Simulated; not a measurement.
# V_Cl in SrCl2 (Fm-3m): charge-transition levels and formation energies, part 2 of 2

Aim: at which Fermi levels does V_Cl in SrCl2 (Fm-3m) change its charge? The model is a cell of 24 host atoms with 1 Cl taken out.

Place-levels on PBE0 runs: charge-transition levels and formation energies with image-charge correction and potential alignment at the atomic sites.

So far. Step 11 (Placing the levels, PBE, a 2×2×2 Γ-centred mesh): Under PBE the gap is 5.24 eV, (0/−1) 5.08 eV. Step 13 (place-levels, PBE, a 3×3×3 Γ-centred mesh): Under PBE the gap is 5.24 eV, (0/−1) 5.07 eV.

In doubt: a hybrid run on one k-point (in some of the runs), which bears on gaps, levels and energies.

## 14. Levels against the band edges, PBE0

A charged cell interacts with its images and the background, and its potential has another zero than the host's. place-levels removes the first by a point-charge model, screened by the static dielectric constant since the ions have relaxed around the charge, and the second by comparing potentials at atoms far from the defect.

The host is a run of the defect-free crystal in the same cutoffs, grids and k-points, so that basis and sampling errors cancel in part in the differences. The host is run in a cell of 3 atoms on a matching mesh. Its band edges are searched through the zone by a band path, so the gap is smaller than, or equal to, that on the mesh. Chemical potentials are energies per atom of Cl (Cl2 molecule), run with the same functional and cutoff.

Input file levels.hyb.yaml:

```yaml
host:
  run: host.hyb.run
states: [qm1.hyb.run, q0_M1.hyb.run]
geometry_from:
  qm1.hyb.run: qm1.relax.run
  q0_M1.hyb.run: q0_M1.relax.run
chemical_potentials:
  Cl:
    energy: -1080.274349
    dataset: "<sha256 of the dataset>"
```

On the command line:

```bash
dft place-levels levels.hyb.yaml -- --threads 4 --pin off --max-ram 9420MiB
```

Numbers of over 12 decimals in the logs are rounded to 6 here.

Log:

```text
(0/-1) 6.078 eV above the valence edge, 1.178 eV under the conduction edge
formation energy of charge 0: +4.455 eV with the Fermi level at the valence edge
formation energy of charge -1: +10.534 eV with the Fermi level at the valence edge
  edges by pbe0, gap 7.256 eV; the host is sampled to repeats of 9.95 Å
  the defect's cells are sampled to repeats of 9.95 Å, like sampling
  charge 0: +0.000 eV for its dipole among its images, +0.000 omitted
  charge -1: -44628.7906 eV with its correction of +0.548 eV, at epsilon 7.8, aligned at sites: -0.2472 eV, mean over 13 atomic sites at or beyond 4.98 Å from the defect at [0.3750, 0.3750, 0.3750], with +0.000000 for the charge's moments and without [...]
  of the host: a hybrid's levels can ripple along a path where its exchange mesh is coarse, and an extremum then takes the crest, of which none of its warnings tells: converge the edges in the exchange mesh (kpoints.mp_grid)
  of states[1] (q0_M1.hyb.run): its only k-point is the zone centre, where a defect's energies can be off by tenths of an eV or more: see "From the zone centre to a mesh" in the quickstart; [...]
  of states[0] (qm1.hyb.run): how wide its charge is, is not read beside other atoms or cores, and a band state would take no correction. [...]
```

Wall time 0.1 s (4 threads of Arm Neoverse V1, shared host).

Under PBE0 the gap is 7.26 eV, (0/−1) 6.08 eV; the stage before (PBE, at other k-points) gave a gap of 5.24 eV and levels within 1.01 eV of these.

Levels between the charges placed, in eV above the valence top:

|  | gap (eV) | (0/−1) |
| --- | --- | --- |
| PBE0 | 7.26 | 6.08 |

Corrections by state:

```
charge  moment (μB)  image terms and alignment (eV)  band filling (eV)  ε used  over the lowest of its charge, as the program ranks them, band filling apart (eV)
     0          1.0                           0.000                  -       -                                                                              0.000
    −1          0.0                           0.548                  -    7.80                                                                              0.000
```

From the program's caveats on the states, each cut to its opening words:

- charge 0 (1 μB), −1: its only k-point is the zone centre, where a defect's energies can be off by tenths of an eV or more
- charge 0 (1 μB): its alignment with the host at atomic sites is doubtful: the mean over the far sites moves by +0.0682 eV from their farther parts to their nearer, more than [...]
- charge 0 (1 μB): flagged: stability check not made
- charge −1: how wide its charge is, is not read beside other atoms or cores, and a band state would take no correction
- charge −1: its alignment with the host at atomic sites is doubtful: the mean over the far sites moves by -0.1149 eV from their farther parts to their nearer, more than [...]

Chemical potentials of the elements' reference phases, run alike. Formation energies (elemental references), with the Fermi level at the valence top and at the conduction bottom (gap 7.26 eV):

```csv
charge,at valence top (eV),at conduction bottom (eV),correction included (eV)
0,4.46,4.46,0.00
−1,10.53,3.28,0.55
```

Fermi level (eV), lowest formation energy (eV) and a bar from the least value:
```
     0.00       4.46 ##############################
     0.66       4.46 ##############################
     1.32       4.46 ##############################
     1.98       4.46 ##############################
     2.64       4.46 ##############################
     3.30       4.46 ##############################
     3.96       4.46 ##############################
     4.62       4.46 ##############################
     5.28       4.46 ##############################
     5.94       4.46 ##############################
     6.60       3.94 #################
     7.26       3.28
```

## 15. A changed set-up

A choice is tested by changing it alone.

levels.hyb.try.yaml is levels.hyb.yaml with these lines changed:

```diff
+epsilon: 500.0
+static_epsilon: 500.0
```

On the command line:

```bash
dft place-levels levels.hyb.try.yaml -- --threads 4 --pin off --max-ram 9420MiB
```

Log:

```text
(0/-1) 5.876 eV above the valence edge, 1.380 eV under the conduction edge
formation energy of charge 0: +4.455 eV with the Fermi level at the valence edge
formation energy of charge -1: +10.332 eV with the Fermi level at the valence edge
  edges by pbe0, gap 7.256 eV; the host is sampled to repeats of 9.95 Å
[... the lines on each state left out ...]
```

It took 0.1 s on 4 threads of Arm Neoverse V1, shared host.

The change: a very large dielectric constant, which removes the point-charge term and changes the alignment.

Levels in eV above the valence top; the changed ones are not the defect's:

```csv
,gap (eV),(0/−1)
changed,7.26,5.88
as set up,7.26,6.08
```

The largest shift is 0.20 eV.

## 16. The ladder

Levels between neighbouring charges, in eV above each run's own valence top:

```csv
,gap (eV),(0/−1),CPU time a state at this stage (restarts are quicker than cold starts)
"PBE on ideal sites, zone centre alone",5.23,5.02,15 s
"PBE, zone centre alone (relaxations)",5.23,4.62,39 s
"PBE, (¼, ¼, ¼)",5.24,4.86,41 s
"PBE, 2×2×2 shifted mesh",5.24,5.07,2 min
"PBE, 2×2×2 Γ-centred mesh",5.24,5.08,96 s
"PBE, 3×3×3 Γ-centred mesh",5.24,5.07,6.5 min
"PBE0 on PBE structures, zone centre alone",7.26,6.08,2.2 min
```

## 17. Summary of results

- gap of the host: 7.26 eV (PBE0)
- level (0/minus 1): 6.08 eV above the valence top
- lowest of the charges placed, just above the valence top (0.02 eV): 0
- lowest of the charges placed, just below the conduction bottom (0.02 eV): −1
- lowest formation energy at mid-gap of the charges run, elemental references: 4.46 eV

In words: Of the charges placed (−1 and 0), the lowest changes at 6.08 eV (0/−1) above the valence top, in a gap of 7.26 eV. Charges above 0 and below −1 were not placed, so these runs say nothing of levels that involve them. States placed: 0 at 1 μB; −1 at 0 μB. Other spin states or structures, where not listed, weren't placed. Under PBE, the change of sampling (one point at (¼, ¼, ¼) against a 3×3×3 Γ-centred mesh) moves a level by 0.22 eV, which is the scale of doubt on levels at the coarser sampling. Under PBE, the change of sampling (one point at (¼, ¼, ¼) against a 2×2×2 Γ-centred mesh) moves a level by 0.23 eV, which is the scale of doubt on levels at the coarser sampling. Under PBE, the change of sampling (one point at (¼, ¼, ¼) against a 2×2×2 shifted mesh) moves a level by 0.22 eV, which is the scale of doubt on levels at the coarser sampling. Under PBE, the change of sampling (the zone centre alone against a 3×3×3 Γ-centred mesh) moves a level by 0.45 eV, which is the scale of doubt on levels at the coarser sampling. Under PBE, the change of sampling (the zone centre alone against a 2×2×2 Γ-centred mesh) moves a level by 0.46 eV, which is the scale of doubt on levels at the coarser sampling. Under PBE, the change of sampling (the zone centre alone against a 2×2×2 shifted mesh) moves a level by 0.45 eV, which is the scale of doubt on levels at the coarser sampling. Under PBE, the change of sampling (the zone centre alone against one point at (¼, ¼, ¼)) moves a level by 0.23 eV, which is the scale of doubt on levels at the coarser sampling. The program doubts the alignment of potentials for at least one state, a sign that the cell is small. Limits: sampling at the zone centre alone can move energies of charged and open-shell states by tenths of an eV or more in cells of this size; where a gas molecule sets a chemical potential or the host's formation energy, its binding is uncorrected; the structures are those of PBE.

[Logs are printed without paths, hosts, clocks, repeated set-up lines and the standing remarks that a program may print on its own settings, such as how far it seeks lower states.]

[Hosts, paths, dates, database ids (printed as entryN), source tags and the programs' standing remarks are cut or masked in the printed files.]

[Where a table of states has a column of steps, it counts the stored structures, which are thinned; the runs took as many ionic steps or more.]

[A defect's name tells the site on which it was built; relaxed atoms can leave that site.]

[For some hosts the program warned that the k-mesh of the response run may be too coarse for force constants and the static dielectric constant; such warnings are not shown here.]
